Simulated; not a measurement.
# The substitutional impurity Sb_Ba in BaBr2 (Pnma) at charge +1, part 2 of 2

Aim: the structure, spin and electronic states of Sb_Ba in BaBr2 (Pnma) with charge +1. The model is a cell of 72 host atoms with 1 Ba taken out and 1 Sb put in.

Plane-wave PAW DFT, PBEsol; relaxation and single points of a defect supercell at fixed charge in a uniform background.

So far: The starting structure; Relaxing the atoms, PBEsol.

### 3. Single point

Level of this step: plane-wave PAW DFT, PBEsol; single point of a charged defect supercell on the structure relaxed with PBEsol; PAW set soft_1.

The relaxed structure is kept and the sampling changed to a 2×2×2 shifted mesh. This run also reports how far each state near the gap is spread.

The sampling is now a 2×2×2 shifted mesh.

Contents of qp1.point/input.yaml:

```yaml
crystal:
  checkpoint: "../qp1.relax.run"
  host: checkpoint
total_charge: 1
basis:
  ecutwfc: 420
  xc_grid: 2
hamiltonian:
  xc: pbesol
  pseudopotentials: { kind: paw, paw: { folder: soft_1 }, xc_functional: pbe }
kpoints:
  mp_grid: { grid: [2, 2, 2], shift: [0.5, 0.5, 0.5] }
scf:
  occupations: { method: fermi_dirac, width: 0.01 }
  max_iter: 60
output:
  forces: true
  eigenvalues: true
  charged_corrections:
    epsilon: [3.83, 3.85, 3.88]
    static_epsilon: [11.3, 10.17, 11.19]
    defect_position: [0.373742, 0.416667, 0.61761]
  eigenstates: { localisation: true }
  populations: true
  band_densities: [{ bands: [v1, v1] }, { bands: [c1, c1] }]
  write_density: true
  write_potential: true
  volumetric_format: npy
  elf: true
checkpoint:
  read: "../qp1.relax.run"
  write: "../qp1.point.run"
  compress: false
  write_wavefunctions: false
  write_every: 100000
```

Started as:

```sh
$ dft run input.yaml --threads 4 --pin off --max-ram 15073MiB --backend cpu --events-out ev --progress --plain --runs-dir out
```

Numbers of over 12 decimals in the logs are rounded to 6 here.

The log of the run:

```text
[...]
crystal.checkpoint: the structure is that of <dir>, a `relax` run, at its step 11: its result, under pbesol at a charge of 1 e; 72 atoms read, 0 with a starting moment; crystal.structure_sha256 for this input is
[...]
Crystal: 72 atoms, lattice volume = 2357.899 Å³
Basis set: ecut = 420 eV, 46151 PW (Γ), exchange–correlation on 240×200×144 points (8 copies of the dense FFT grid, shifted against one another)
Bands: 362, of which v1, the nominal top of the filled ones, is band 290 counted from 1 (289 counted from 0)
Symmetry: 1 space group operations
[...]
k-points: 4 of 8 (time reversal used)
[...]
iter 1 solved again at ethr=6.87e-8 eV; its pass at ethr=3.10e-3 eV (dr2=3.99e-4 eV) is discarded
[...]
SCF iter   3: F=-272765.178211 eV  HF=-272765.178211 eV  |F-HF|=3.73e-9  |Δ(HF+E_count)|=   2.28e-8  Δρ=7.94e-7  dr2=2.35e-8  ethr=1.72e-11  ⟨swp⟩=15.0  Hψ=12391  notcnv=0
SCF 1 converged in 3 iterations: F = -272765.178211 eV  dr2 = 2.35e-8
[...]
SCF converged after 3 iterations
Free energy (F): -272765.178211 eV
[...]
Internal energy: -272765.178211 eV  (E = F + TS)
E sigma→0 (E₀):  -272765.178211 eV
Fermi energy:    5.781369 eV
[...]
--- Forces (eV/Å), atoms counted from 1 ---
  atom   1  Ba    -0.00119012    -0.00195803     0.00029426
  atom   2  Ba    -0.00019978     0.00080738     0.00033509
  [... 3 atoms left out ...]
  atom   6  Br     0.00186661    -0.00416390     0.00143438
  [... 1 atom left out ...]
  atom   8  Br    -0.00264420     0.00229872    -0.00374892
  [... 2 atoms left out ...]
  atom  11  Br    -0.00312891     0.00080835    -0.00118059
  [... 3 atoms left out ...]
  atom  15  Sb    -0.00392412    -0.00251033     0.01079562
  [... 2 atoms left out ...]
  atom  18  Br     0.00116883     0.00302972     0.00128154
  atom  19  Br     0.00083860     0.00162087     0.00156985
  atom  20  Br    -0.00101810    -0.00065794    -0.00404854
  [... 1 atom left out ...]
  atom  22  Br     0.00216209    -0.00145096    -0.00090348
  atom  23  Br    -0.00101524    -0.00054353    -0.00022563
  [... 36 atoms left out ...]
  atom  60  Br     0.00066656     0.00090937     0.00034948
  [... 12 atoms left out ...]
  max |Σ_I F_I| component: 3.20e-5 eV/Å
[...]
F Makov-Payne    = n/a  (the rows are of the electrons' constant alone; dft place-levels tells what screens the charge)
[...]
--- Band table (eV) ---
[...]
[... further k-points left out ...]
--- Löwdin populations: 72 sites ---
  site symbol       q [e]
     0     Ba      8.3778
     1     Ba      8.3841
  [... 3 atoms left out ...]
     5     Br      7.6786
  [... 1 atom left out ...]
     7     Br      7.4292
  [... 2 atoms left out ...]
    10     Br      7.4820
  [... 3 atoms left out ...]
    14     Sb     14.1014
  [... 2 atoms left out ...]
    17     Br      7.6786
    18     Br      7.3682
    19     Br      7.4288
  [... 1 atom left out ...]
    21     Br      7.5948
    22     Br      7.4815
  [... 36 atoms left out ...]
    59     Br      7.6238
  [... 12 atoms left out ...]
  spilling = 0.010245 (of n_electrons = 580.000000)
--- Band densities, each state counted as filled ---
  window                                       electrons  max residual (eV)  cut levels
  bands: [v1, v1]                               2.000000             1.2e-9           0
  bands: [c1, c1]                               2.000000             6.8e-5           0
```

Elapsed: 4.1 min, on 4 threads of Arm Neoverse V2, shared host; peak memory 10 GiB; 16 min of CPU time.

Under PBEsol at a 2×2×2 shifted mesh the largest force component on this structure is 0.01 eV/Å.

States next to the filling edge at the first k-point, on the run's own zero (eigenstates.tsv). The participation number counts the atoms that a state is spread over, of 72; bands count from 0.

```csv
spin,band,energy (eV),occupation,participation,largest share on,share
both,284,4.289,2.00,30.8,Br58,0.07
both,285,4.301,2.00,30.2,Br18,0.07
both,286,4.319,2.00,36.4,Br58,0.05
both,287,4.340,2.00,33.0,Br41,0.07
both,288,4.353,2.00,23.4,Br22,0.12
both,289,4.380,2.00,27.8,Br57,0.08
both,290,7.181,0.00,3.4,Sb15,0.49
both,291,7.362,0.00,4.0,Sb15,0.47
both,292,7.595,0.00,4.0,Sb15,0.46
both,293,8.836,0.00,56.5,Ba39,0.03
both,294,9.102,0.00,55.5,Ba25,0.03
```

Under PBEsol at the first k-point of a 2×2×2 shifted mesh, the highest filled state is spread over 28 of 72 atoms, and the lowest empty one, 2.80 eV above it, is spread over 3 of 72 atoms.

Löwdin populations of the atoms near the centre, and their excess over far atoms of the same element, which can also hold differences between inequivalent host sites (the log counts sites from 0):

```csv
atom,distance from the centre (Å),electrons,excess
Sb15,0.59,14.101,-
Br22,2.83,7.595,-0.082
Br8,2.94,7.429,-0.247
Br20,2.94,7.429,-0.248
Br11,3.05,7.482,-0.195
Br23,3.05,7.482,-0.195
Br60,3.10,7.624,-0.053
Br19,3.31,7.368,-0.308
```

Smooth density of the highest filled band in the ac plane at fractional y = 0.417, through the centre, with atoms of Ba and Sb and Br within 0.45 Å of it.

Values in units of 1e-2 Å⁻³, 13 rows by 16 columns, each cell a mean:
```
0.0 0.0 0.0 0.0 0.3 0.2 0.2 0.0 0.0 0.1 0.0 0.3 2.3 1.0 0.6 0.0
0.0 0.0 0.0 0.0 0.3 0.2 0.3 0.0 0.0 0.1 0.0 0.2 0.8 1.4 0.6 0.0
0.0 0.0 0.0 0.0 0.0 0.1 0.1 0.0 0.0 0.0 0.0 0.0 0.0 0.2 0.1 0.0
0.0 0.0 0.0 0.0 0.0 0.0 0.0 0.0 0.0 0.1 0.0 0.0 0.0 0.0 0.0 0.0
0.1 0.1 0.1 0.0 0.0 0.0 0.0 0.1 0.3 0.5 0.1 0.0 0.0 0.1 0.0 0.0
0.4 0.2 0.1 0.0 0.0 0.0 0.0 0.1 0.7 0.4 0.2 0.0 0.0 0.0 0.1 0.0
0.2 0.1 0.0 0.0 0.0 0.0 0.0 0.0 0.4 0.3 0.1 0.0 0.0 0.0 0.0 0.0
0.0 0.0 0.0 0.0 0.0 0.0 0.0 0.0 0.0 0.0 0.0 0.2 0.3 0.2 0.0 0.0
0.0 0.0 0.0 0.0 0.0 0.0 0.0 0.0 0.0 0.0 0.1 0.9 0.5 0.5 0.0 0.0
0.1 0.1 0.0 0.0 0.0 0.0 0.0 0.1 0.1 0.0 0.0 0.4 0.2 0.2 0.0 0.3
0.4 0.4 0.0 0.0 0.0 0.0 0.0 0.2 0.1 0.1 0.0 0.0 0.0 0.0 0.1 0.8
0.3 0.3 0.0 0.0 0.0 0.0 0.0 0.1 0.1 0.1 0.0 0.0 0.0 0.0 0.0 0.3
0.0 0.0 0.0 0.0 0.0 0.0 0.0 0.0 0.0 0.0 0.0 0.1 0.7 0.2 0.1 0.0
```
Columns run along a (16.3 Å), rows up along c (9.8 Å). Atoms in or near the plane, at fractional coordinates: Ba at (0.13, 0.87), Sb at (0.35, 0.57), Br at (0.02, 0.17), Br at (0.27, 0.33), Br at (0.33, 0.90), Br at (0.07, 0.56), Ba at (0.62, 0.88), Ba at (0.87, 0.62), Br at (0.51, 0.17), Br at (0.76, 0.33), Br at (0.82, 0.93), Br at (0.56, 0.57).

Smooth density of the lowest empty band in the ac plane at fractional y = 0.417, through the centre, with atoms of Ba and Sb and Br within 0.45 Å of it.

Values in Å⁻³, 13 rows by 16 columns, each cell a mean:
```
0.00 0.00 0.00 0.00 0.01 0.01 0.00 0.00 0.00 0.00 0.00 0.00 0.00 0.00 0.00 0.00
0.00 0.00 0.00 0.00 0.00 0.02 0.01 0.00 0.00 0.00 0.00 0.00 0.00 0.00 0.00 0.00
0.00 0.00 0.00 0.00 0.00 0.01 0.00 0.00 0.00 0.00 0.00 0.00 0.00 0.00 0.00 0.00
0.00 0.00 0.00 0.00 0.00 0.03 0.05 0.01 0.00 0.00 0.00 0.00 0.00 0.00 0.00 0.00
0.00 0.00 0.00 0.00 0.02 0.04 0.14 0.03 0.01 0.00 0.00 0.00 0.00 0.00 0.00 0.00
0.00 0.00 0.00 0.00 0.10 0.12 0.07 0.02 0.02 0.01 0.01 0.00 0.00 0.00 0.00 0.00
0.00 0.00 0.00 0.00 0.07 0.15 0.03 0.00 0.01 0.01 0.01 0.00 0.00 0.00 0.00 0.00
0.00 0.00 0.00 0.02 0.07 0.03 0.01 0.00 0.00 0.00 0.00 0.00 0.00 0.00 0.00 0.00
0.00 0.00 0.00 0.02 0.05 0.02 0.00 0.00 0.00 0.00 0.00 0.00 0.00 0.00 0.00 0.00
0.00 0.00 0.01 0.07 0.06 0.00 0.00 0.00 0.00 0.00 0.00 0.00 0.00 0.00 0.00 0.00
0.00 0.00 0.00 0.02 0.03 0.00 0.00 0.00 0.00 0.00 0.00 0.00 0.00 0.00 0.00 0.00
0.00 0.00 0.00 0.00 0.01 0.01 0.00 0.00 0.00 0.00 0.00 0.00 0.00 0.00 0.00 0.00
0.00 0.00 0.00 0.00 0.01 0.01 0.00 0.00 0.00 0.00 0.00 0.00 0.00 0.00 0.00 0.00
```
Columns run along a (16.3 Å), rows up along c (9.8 Å). Atoms in or near the plane, at fractional coordinates: Ba at (0.13, 0.87), Sb at (0.35, 0.57), Br at (0.02, 0.17), Br at (0.27, 0.33), Br at (0.33, 0.90), Br at (0.07, 0.56), Ba at (0.62, 0.88), Ba at (0.87, 0.62), Br at (0.51, 0.17), Br at (0.76, 0.33), Br at (0.82, 0.93), Br at (0.56, 0.57).

ELF in the ac plane at fractional y = 0.417, through the centre, with atoms of Ba and Sb and Br within 0.45 Å of it. It is the smooth field of the valence electrons, not physical close to the nuclei.

Ten even steps from '0' (0.01) to '9' (0.89), each cell a mean:
```
00158998401589999851000037999821599538973000
00499679821798228973000279747961598105984000
01695007932797017983000389202971499658973000
01696118931699779972000289525971279999851000
00389889720378999741000048989950146765310000
00036776300024555310000013566410001112332000
12322211000001223210013443211000000158897400
57887520000012345551037899862000001698579711
89999961000023434563159988996200002893028822
99427983000123201353279712797300002795138724
98105983000123100353269711797300000489899515
99768972000123322442159988986100221137885105
79999850024555433321026899873014787411110003
25777410378998632100002466520148999972000000
00122101799769851000000011100379867996100000
21100003897107962000011110000589601897200001
77641003798238972001467764100489724997200146
99985101589899961015899998400279999985101589
66997200147898730038996799620036899862003799
01797300012454200158960189720002344310004897
34897200000000000048972499720000000000003798
99985100000000110026899998400000002343101589
99851000000024554102689974100000147888620258
54212332000268888520145411355200489999851014
```
Columns run along a (16.3 Å), rows up along c (9.8 Å). Atoms in or near the plane, at fractional coordinates: Ba at (0.13, 0.87), Sb at (0.35, 0.57), Br at (0.02, 0.17), Br at (0.27, 0.33), Br at (0.33, 0.90), Br at (0.07, 0.56), Ba at (0.62, 0.88), Ba at (0.87, 0.62), Br at (0.51, 0.17), Br at (0.76, 0.33), Br at (0.82, 0.93), Br at (0.56, 0.57).

From the caveats of place-levels on the PBEsol run of this state at a 2×2×2 shifted mesh, each cut to its opening words:

- charge +1: its displacements don't fall off away from the defect: farther atoms stand 0.074 Å off the host's places

### 4. Outcome

* charge: +1
* total moment: none, the run has no spin polarisation
* energy gained in the first finished relaxation of this state as set up: 1.64 eV, from the randomly displaced start
* largest displacement from the ideal sites: 0.58 Å
* neighbours of Sb15: Br 2.72, Br 2.81, Br 2.81, Br 2.89, Br 2.90, Br 3.26 Å
* correction by place-levels, image charge and alignment (PBEsol): 0.08 eV
* move of Sb15 off its site: 0.58 Å
* highest filled state at the first k-point: spread over 28 of 72 atoms
* lowest empty state at the first k-point: 2.80 eV above it, spread over 3 of 72 atoms

At charge +1 the cell relaxes by 1.64 eV from its start (a figure that depends in part on that start) in its first finished relaxation; after the last one (PBEsol) atoms stand up to 0.58 Å from the ideal sites; at the first k-point the highest filled state is spread over 28 of 72 atoms and the lowest empty one lies 2.80 eV above it. place-levels (PBEsol) holds charge +1 at 0 μB, and puts (+1/0) at 2.29 eV above the valence top, with a gap of 4.12 eV. The energy fell by 1.638 eV from the randomly displaced start; against the sites as typed, Sb15 ends farthest off, by 0.58 Å, once the mean shift is taken out. Against a neutral run at the same places, place-levels reads the difference in charge as narrow (1.57 Å where it is widest against the cell, wide from 1.70 Å); the carrier so read can be that of either run. Limits: PBEsol makes the gap too small and tends to spread out bound carriers; spin–orbit coupling, which can matter with heavy atoms, is left out.

[Logs are printed without paths, hosts, clocks, repeated set-up lines and the standing remarks that a program may print on its own settings, such as how far it seeks lower states.]

[Hosts, paths, dates, database ids (printed as entryN), source tags and the programs' standing remarks are cut or masked in the printed files.]

[A defect's name tells the site on which it was built; relaxed atoms can leave that site.]

[For some hosts the program warned that the k-mesh of the response run may be too coarse for force constants and the static dielectric constant; such warnings are not shown here.]
